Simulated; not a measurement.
## Cost against accuracy in the optics of CsPbBr3

How far do the settings move the optical read-outs of CsPbBr3?

Main program and level: unnamed code; DFT, r2SCAN, plane-wave PAW, default files, scalar-relativistic, independent-particle optical response without local fields.

### Step 1. Starting point

It takes space group Pm-3m (No. 221, cubic). The conventional cell has a = 5.870 Å, b = 5.870 Å, c = 5.870 Å, α = 90.00°, β = 90.00°, γ = 90.00°. Nearest to Pb lie 6 Br at 2.94 Å. Nearest to Cs lie 12 Br at 4.15 Å. Nearest to Br lie 2 Pb at 2.94 Å and 4 Cs at 4.15 Å. Farther neighbours and most contacts between anions are not listed.

### Step 2. Spectrum

The spectrum is a sum over vertical transitions between filled and empty bands at the fixed density, so many empty bands are needed.

Input file input.yaml:

```yaml
crystal:
  lattice:
    - [5.87, 0.0, 0.0]
    - [0.0, 5.87, 0.0]
    - [0.0, 0.0, 5.87]
  atoms:
    - { symbol: Pb, position: [0.5, 0.5, 0.5] }
    - { symbol: Cs, position: [0.0, 0.0, 0.0] }
    - { symbol: Br, position: [0.5, 0.5, 0.0] }
    - { symbol: Br, position: [0.5, 0.0, 0.5] }
    - { symbol: Br, position: [0.0, 0.5, 0.5] }
kpoints:
  mp_grid: { grid: [4, 4, 4] }
scf:
  occupations: { method: fixed }
hamiltonian:
  xc: r2scan
  pseudopotentials: { kind: paw }
output:
  optics:
    e_range: [0, 14]
    de: 0.05
    sigma: 0.1
    nscf_kmesh: { grid: [4, 4, 4] }
    bands: { spectra_wanted_up_to: 14 }
```

On the command line:

```bash
> dft run input.yaml --threads 4 --pin off --max-ram 8192MiB --backend cpu --events-out ev --progress --plain --runs-dir out
```

Numbers of over 12 decimals in the logs are rounded to 6 here.

The log of the run:

```text
[...]
Crystal: 5 atoms, lattice volume = 202.262 Å³
Basis set: ecut = 500 eV, 5137 PW (Γ), exchange–correlation on 180×180×180 points (64 copies of the dense FFT grid, shifted against one another)
Bands: 27, of which v1, the nominal top of the filled ones, is band 22 counted from 1 (21 counted from 0)
[...]
Space group: Pm-3m (ITA 221), of the structure as read, at distance tolerance 5.9e-5 Å
k-points: 10 of 64
[...]
preconditioner: auto → Resta (q_TF=auto, 2.116 Å⁻¹)  ε∞=3.2  [insulator: Δε(μ)=1.895 eV  Ē_g=9.025 eV  n_scr=26 (ndim 8)  ℏωp=13.3 eV  f_vac=0.050  ε∞_Penn≈3.2]
[...]
SCF 1 converged in 10 iterations: F = -25992.714925 eV  dr2 = 2.13e-13
[...]
SCF converged after 10 iterations
Free energy (F): -25992.714925 eV
[...]
Fermi energy:    3.619109 eV
[...]
(head of the table of spectra)
# eps_inf(xx yy zz) = 4.485094 4.485094 4.485094
# eps_inf_bands = all
# eps_inf_summed_bands(xx yy zz) = 4.440466 4.440466 4.440466
# eps_inf_completed(xx yy zz) = 4.485094 4.485094 4.485094
# k_sum = mesh_cells
# eps2_relative_error = 0.0021
# eps_inf_relative_error = 0.0044
# f_sum_n_eff(xx yy zz) = 38.392307 38.392307 38.392307 of n_electrons = 44.000000
# f_sum_n_eff_momentum_only(xx yy zz) = 31.167423 31.167423 31.167423
# n_bands = 81
# n_bands_set_by = photon_energy
# valid_up_to_ev = 22.544683
# evaluated_top_ev = 46.600000
# all_electron_strengths = true
# band_completion = completed
# lanczos_steps = 6
# wanted_up_to_ev = 14.000000
# change_inside_cells = 0.0002 (estimated)
```

Run time: 59 s. Hardware: 4 threads of Intel Xeon at 2.50GHz (Skylake/Cascade Lake), shared host; peak memory 1.6 GiB; 3.5 min of CPU time.

Read-outs, printed or worked out from the files:

```
electronic dielectric constant ε∞, mean over x, y and z (by symmetry where fewer were run)                                                          : 4.485
absorption onset, first axis (α over 10⁴ cm⁻¹, or the direct gap if that lies higher)                                                               : 1.928 eV
main peak of Im epsilon, first axis                                                                                                                 : 4.426 eV
photocurrent from vertical transitions in a film 500 nm thick on a perfect mirror (two passes), AM1.5G, no front reflection, all carriers collected : 15.98 mA/cm²
least direct gap on the mesh                                                                                                                        : 1.889 eV
bands summed                                                                                                                                        : 81
spectra valid up to                                                                                                                                 : 22.54 eV
program's estimate of the k-sum error in Im epsilon                                                                                                 : 0.21 %
electrons in the f-sum                                                                                                                              : 38.39
```

The Im ε, any direction has structure finer than the step of the table below, so its rows give means over 0.5 eV, whole bins alone (the curve runs from 0 to 14 eV). Peaks (eV: height): 4.45: 4.66, 7.80: 4.23, 10.60: 3.59.

Im ε, any direction against photon energy; means over each step:

```csv
photon energy (eV),"Im ε, any direction"
1.5,2.8e-4
2.0,0.393
2.5,1.17
3.0,2.45
3.5,3.62
4.0,3.94
4.5,4.30
5.0,3.78
5.5,2.46
6.0,2.21
6.5,1.96
7.0,2.31
7.5,2.87
8.0,3.67
8.5,2.44
9.0,2.00
9.5,1.64
10.0,2.05
10.5,3.14
11.0,2.43
11.5,1.92
12.0,1.94
12.5,1.50
13.0,1.48
13.5,1.80
```

### Step 3. Scissors of 0.4 eV

The gap is opened by hand; the transitions move up and the static response falls.

input.yaml: that of step 2 with these lines changed.

```diff
@@ -23,2 +23,3 @@
     sigma: 0.1
+    scissors: 0.4
     nscf_kmesh: { grid: [4, 4, 4] }
```

The log of the run:

```text
[...]
Crystal: 5 atoms, lattice volume = 202.262 Å³
Basis set: ecut = 500 eV, 5137 PW (Γ), exchange–correlation on 180×180×180 points (64 copies of the dense FFT grid, shifted against one another)
Bands: 27, of which v1, the nominal top of the filled ones, is band 22 counted from 1 (21 counted from 0)
[...]
k-points: 10 of 64
[...]
SCF 1 converged in 10 iterations: F = -25992.714925 eV  dr2 = 2.13e-13
[...]
SCF converged after 10 iterations
Free energy (F): -25992.714925 eV
[...]
Fermi energy:    3.619109 eV
[...]
(head of the table of spectra)
# eps_inf(xx yy zz) = 4.244202 4.244202 4.244202
# eps_inf_bands = all
# eps_inf_summed_bands(xx yy zz) = 4.197172 4.197172 4.197172
# eps_inf_completed(xx yy zz) = 4.244202 4.244202 4.244202
# k_sum = mesh_cells
# eps2_relative_error = 0.0021
# eps_inf_relative_error = 0.0041
# f_sum_n_eff(xx yy zz) = 38.012247 38.012247 38.012247 of n_electrons = 44.000000
# f_sum_n_eff_momentum_only(xx yy zz) = 30.927191 30.927191 30.927191
# n_bands = 79
# n_bands_set_by = photon_energy
# valid_up_to_ev = 22.786404
# evaluated_top_ev = 46.050000
# all_electron_strengths = true
# band_completion = completed
# lanczos_steps = 7
# wanted_up_to_ev = 14.000000
# change_inside_cells = 0.0003 (estimated)
```

Run time: 53 s. Hardware: 4 threads; peak memory 1.6 GiB; 3.3 min of CPU time.

This step gave:

```
electronic dielectric constant ε∞, mean over x, y and z (by symmetry where fewer were run)                                                          : 4.244
absorption onset, first axis (α over 10⁴ cm⁻¹, or the direct gap if that lies higher)                                                               : 2.310 eV
main peak of Im epsilon, first axis                                                                                                                 : 4.826 eV
photocurrent from vertical transitions in a film 500 nm thick on a perfect mirror (two passes), AM1.5G, no front reflection, all carriers collected : 8.547 mA/cm²
least direct gap on the mesh                                                                                                                        : 2.289 eV
bands summed                                                                                                                                        : 79
spectra valid up to                                                                                                                                 : 22.79 eV
electrons in the f-sum                                                                                                                              : 38.01
```

The Im ε has structure finer than the step of the table below, so its rows give means over 0.5 eV, whole bins alone (the curve runs from 0 to 14 eV). Peaks (eV: height): base run 4.45: 4.66, 7.80: 4.23, 10.60: 3.59; scissors of 0.4 eV 4.85: 4.66, 8.20: 4.23, 11.00: 3.59.

The runs together. Im ε against photon energy; means over each step:

```csv
photon energy (eV),base run,scissors of 0.4 eV
1.5,2.8e-4,0
2.0,0.393,0.00651
2.5,1.17,0.562
3.0,2.45,1.34
3.5,3.62,2.84
4.0,3.94,3.62
4.5,4.30,4.07
5.0,3.78,4.23
5.5,2.46,3.55
6.0,2.21,2.33
6.5,1.96,2.25
7.0,2.31,1.89
7.5,2.87,2.41
8.0,3.67,3.21
8.5,2.44,3.41
9.0,2.00,2.32
9.5,1.64,1.84
10.0,2.05,1.75
10.5,3.14,2.18
11.0,2.43,3.18
11.5,1.92,2.25
12.0,1.94,1.90
12.5,1.50,1.87
13.0,1.48,1.51
13.5,1.80,1.49
```

ε∞ goes from 4.49 to 4.24, the least direct gap goes from 1.89 to 2.29 eV, the onset goes from 1.93 to 2.31 eV and the main peak goes from 4.43 to 4.83 eV, at about the same cost.

### Step 4. Scissors of 0.8 eV

A scissors shift moves all empty bands up rigidly, as a cheap stand-in for the quasiparticle correction.

input.yaml: that of step 3 with these lines changed.

```diff
@@ -23,3 +23,3 @@
     sigma: 0.1
-    scissors: 0.4
+    scissors: 0.8
     nscf_kmesh: { grid: [4, 4, 4] }
```

The log of the run:

```text
[...]
Crystal: 5 atoms, lattice volume = 202.262 Å³
Basis set: ecut = 500 eV, 5137 PW (Γ), exchange–correlation on 180×180×180 points (64 copies of the dense FFT grid, shifted against one another)
Bands: 27, of which v1, the nominal top of the filled ones, is band 22 counted from 1 (21 counted from 0)
[...]
k-points: 10 of 64
[...]
SCF 1 converged in 10 iterations: F = -25992.714925 eV  dr2 = 2.13e-13
[...]
SCF converged after 10 iterations
Free energy (F): -25992.714925 eV
[...]
Fermi energy:    3.619109 eV
[...]
(head of the table of spectra)
# eps_inf(xx yy zz) = 4.041134 4.041134 4.041134
# eps_inf_bands = all
# eps_inf_summed_bands(xx yy zz) = 3.991961 3.991961 3.991961
# eps_inf_completed(xx yy zz) = 4.041134 4.041134 4.041134
# k_sum = mesh_cells
# eps2_relative_error = 0.0022
# eps_inf_relative_error = 0.0042
# f_sum_n_eff(xx yy zz) = 37.656998 37.656998 37.656998 of n_electrons = 44.000000
# f_sum_n_eff_momentum_only(xx yy zz) = 30.689681 30.689681 30.689681
# n_bands = 77
# n_bands_set_by = photon_energy
# valid_up_to_ev = 22.602224
# evaluated_top_ev = 46.250000
# all_electron_strengths = true
# band_completion = completed
# lanczos_steps = 7
# wanted_up_to_ev = 14.000000
# change_inside_cells = 0.0003 (estimated)
```

Wall time 55 s (4 threads); peak memory 1.5 GiB.

This step gave:

```
electronic dielectric constant ε∞, mean over x, y and z (by symmetry where fewer were run)                                                          : 4.041
absorption onset, first axis (α over 10⁴ cm⁻¹, or the direct gap if that lies higher)                                                               : 2.698 eV
main peak of Im epsilon, first axis                                                                                                                 : 5.226 eV
photocurrent from vertical transitions in a film 500 nm thick on a perfect mirror (two passes), AM1.5G, no front reflection, all carriers collected : 3.838 mA/cm²
least direct gap on the mesh                                                                                                                        : 2.689 eV
bands summed                                                                                                                                        : 77
spectra valid up to                                                                                                                                 : 22.60 eV
program's estimate of the k-sum error in Im epsilon                                                                                                 : 0.22 %
electrons in the f-sum                                                                                                                              : 37.66
```

The Im ε has structure finer than the step of the table below, so its rows give means over 0.5 eV, whole bins alone (the curve runs from 0 to 14 eV). Peaks (eV: height): base run 4.45: 4.66, 7.80: 4.23, 10.60: 3.59; scissors of 0.8 eV 5.25: 4.66, 8.60: 4.23, 11.40: 3.59.

The runs together. Table of Im ε by photon energy; means over each step:

```csv
photon energy (eV),base run,scissors of 0.8 eV
1.5,2.8e-4,0
2.0,0.393,0
2.5,1.17,0.0426
3.0,2.45,0.729
3.5,3.62,1.53
4.0,3.94,3.17
4.5,4.30,3.66
5.0,3.78,4.23
5.5,2.46,4.13
6.0,2.21,3.24
6.5,1.96,2.25
7.0,2.31,2.24
7.5,2.87,1.89
8.0,3.67,2.47
8.5,2.44,3.53
9.0,2.00,3.11
9.5,1.64,2.23
10.0,2.05,1.70
10.5,3.14,1.85
11.0,2.43,2.36
11.5,1.92,3.10
12.0,1.94,2.15
12.5,1.50,1.93
13.0,1.48,1.75
13.5,1.80,1.48
```

ε∞ goes from 4.49 to 4.04, the least direct gap goes from 1.89 to 2.69 eV, the onset goes from 1.93 to 2.70 eV and the main peak goes from 4.43 to 5.23 eV, at about the same cost.

### Step 5. Scissors of 1.2 eV

input.yaml: that of step 4 with these lines changed.

```diff
@@ -23,3 +23,3 @@
     sigma: 0.1
-    scissors: 0.8
+    scissors: 1.2
     nscf_kmesh: { grid: [4, 4, 4] }
```

The log of the run:

```text
[...]
Crystal: 5 atoms, lattice volume = 202.262 Å³
Basis set: ecut = 500 eV, 5137 PW (Γ), exchange–correlation on 180×180×180 points (64 copies of the dense FFT grid, shifted against one another)
Bands: 27, of which v1, the nominal top of the filled ones, is band 22 counted from 1 (21 counted from 0)
[...]
k-points: 10 of 64
[...]
SCF 1 converged in 10 iterations: F = -25992.714925 eV  dr2 = 2.13e-13
[...]
SCF converged after 10 iterations
Free energy (F): -25992.714925 eV
[...]
Fermi energy:    3.619109 eV
[...]
(head of the table of spectra)
# eps_inf(xx yy zz) = 3.866789 3.866789 3.866789
# eps_inf_bands = all
# eps_inf_summed_bands(xx yy zz) = 3.815548 3.815548 3.815548
# eps_inf_completed(xx yy zz) = 3.866789 3.866789 3.866789
# k_sum = mesh_cells
# eps2_relative_error = 0.0022
# eps_inf_relative_error = 0.0043
# f_sum_n_eff(xx yy zz) = 37.316521 37.316521 37.316521 of n_electrons = 44.000000
# f_sum_n_eff_momentum_only(xx yy zz) = 30.462633 30.462633 30.462633
# n_bands = 75
# n_bands_set_by = photon_energy
# valid_up_to_ev = 22.401564
# evaluated_top_ev = 46.350000
# all_electron_strengths = true
# band_completion = completed
# lanczos_steps = 7
# wanted_up_to_ev = 14.000000
# change_inside_cells = 0.0003 (estimated)
```

The job ended after 56 s (4 threads; peak memory 1.6 GiB).

This step gave:

| Item | Value |
| --- | --- |
| electronic dielectric constant ε∞, mean over x, y and z (by symmetry where fewer were run) | 3.867 |
| absorption onset, first axis (α over 10⁴ cm⁻¹, or the direct gap if that lies higher) | 3.089 eV |
| main peak of Im epsilon, first axis | 5.626 eV |
| photocurrent from vertical transitions in a film 500 nm thick on a perfect mirror (two passes), AM1.5G, no front reflection, all carriers collected | 1.340 mA/cm² |
| least direct gap on the mesh | 3.089 eV |
| bands summed | 75 |
| spectra valid up to | 22.40 eV |
| electrons in the f-sum | 37.32 |

The runs together. Im ε against photon energy; read off at these points:

```csv
photon energy (eV),base run,scissors of 1.2 eV
1.500,0,0
1.750,0.00444,0
2.000,0.415,0
2.250,0.812,0
2.500,1.16,0
2.750,1.60,0
3.000,2.30,0.0224
3.250,3.62,0.512
3.500,3.59,0.876
3.750,3.63,1.24
4.000,3.96,1.71
4.250,4.23,2.53
4.450,4.66,3.62
4.500,4.51,3.68
4.750,3.89,3.58
5.000,3.96,3.69
5.250,3.04,4.01
5.500,2.40,4.36
5.650,2.20,4.66
5.750,2.19,4.29
6.000,2.18,3.99
6.250,2.35,3.76
6.500,1.80,2.87
6.750,1.88,2.32
7.000,2.40,2.20
7.250,2.47,2.19
7.500,2.52,2.37
7.750,4.12,1.70
7.800,4.23,1.67
8.000,3.81,1.98
8.250,2.99,2.49
8.500,2.37,2.52
8.750,2.23,2.69
9.000,2.12,4.23
9.250,1.51,3.50
9.500,1.59,2.91
9.750,2.00,2.25
10.000,1.91,2.29
10.250,2.50,1.99
10.500,3.35,1.47
10.600,3.59,1.51
10.750,3.05,1.64
11.000,2.39,2.05
11.250,2.00,1.90
11.500,1.92,2.68
11.750,1.86,3.56
11.950,2.21,3.05
12.000,2.18,2.87
12.250,1.58,2.37
12.500,1.43,2.00
12.750,1.63,1.87
13.000,1.32,1.92
13.250,1.65,2.04
13.500,1.69,1.57
13.750,2.26,1.41
14.000,2.65,1.63
```

ε∞ goes from 4.49 to 3.87, the least direct gap goes from 1.89 to 3.09 eV, the onset goes from 1.93 to 3.09 eV and the main peak goes from 4.43 to 5.63 eV, at about the same cost.

### Step 6. Scissors of 1.6 eV

input.yaml: that of step 5 with these lines changed.

```diff
@@ -23,3 +23,3 @@
     sigma: 0.1
-    scissors: 1.2
+    scissors: 1.6
     nscf_kmesh: { grid: [4, 4, 4] }
```

The log of the run:

```text
[...]
Crystal: 5 atoms, lattice volume = 202.262 Å³
Basis set: ecut = 500 eV, 5137 PW (Γ), exchange–correlation on 180×180×180 points (64 copies of the dense FFT grid, shifted against one another)
Bands: 27, of which v1, the nominal top of the filled ones, is band 22 counted from 1 (21 counted from 0)
[...]
k-points: 10 of 64
[...]
SCF 1 converged in 10 iterations: F = -25992.714925 eV  dr2 = 2.13e-13
[...]
SCF converged after 10 iterations
Free energy (F): -25992.714925 eV
[...]
Fermi energy:    3.619109 eV
[...]
(head of the table of spectra)
# eps_inf(xx yy zz) = 3.714964 3.714964 3.714964
# eps_inf_bands = all
# eps_inf_summed_bands(xx yy zz) = 3.661576 3.661576 3.661576
# eps_inf_completed(xx yy zz) = 3.714964 3.714964 3.714964
# k_sum = mesh_cells
# eps2_relative_error = 0.0022
# eps_inf_relative_error = 0.0044
# f_sum_n_eff(xx yy zz) = 37.000488 37.000488 37.000488 of n_electrons = 44.000000
# f_sum_n_eff_momentum_only(xx yy zz) = 30.238570 30.238570 30.238570
# n_bands = 73
# n_bands_set_by = photon_energy
# valid_up_to_ev = 21.810387
# evaluated_top_ev = 46.700000
# all_electron_strengths = true
# band_completion = completed
# lanczos_steps = 7
# wanted_up_to_ev = 14.000000
# change_inside_cells = 0.0003 (estimated)
```

Elapsed: 62 s, on 4 threads; peak memory 1.5 GiB; 3.7 min of CPU time.

Read-outs, printed or worked out from the files:

| Quantity | Value |
| --- | --- |
| electronic dielectric constant ε∞, mean over x, y and z (by symmetry where fewer were run) | 3.715 |
| absorption onset, first axis (α over 10⁴ cm⁻¹, or the direct gap if that lies higher) | 3.489 eV |
| main peak of Im epsilon, first axis | 6.026 eV |
| photocurrent from vertical transitions in a film 500 nm thick on a perfect mirror (two passes), AM1.5G, no front reflection, all carriers collected | 0.4344 mA/cm² |
| least direct gap on the mesh | 3.489 eV |
| bands summed | 73 |
| spectra valid up to | 21.81 eV |
| electrons in the f-sum | 37.00 |

[end of part 1 of 2]

[Logs are printed without paths, hosts, clocks, repeated set-up lines and the standing remarks that a program may print on its own settings, such as how far it seeks lower states.]

[Hosts, paths, dates, database ids (printed as entryN), source tags and the programs' standing remarks are cut or masked in the printed files.]
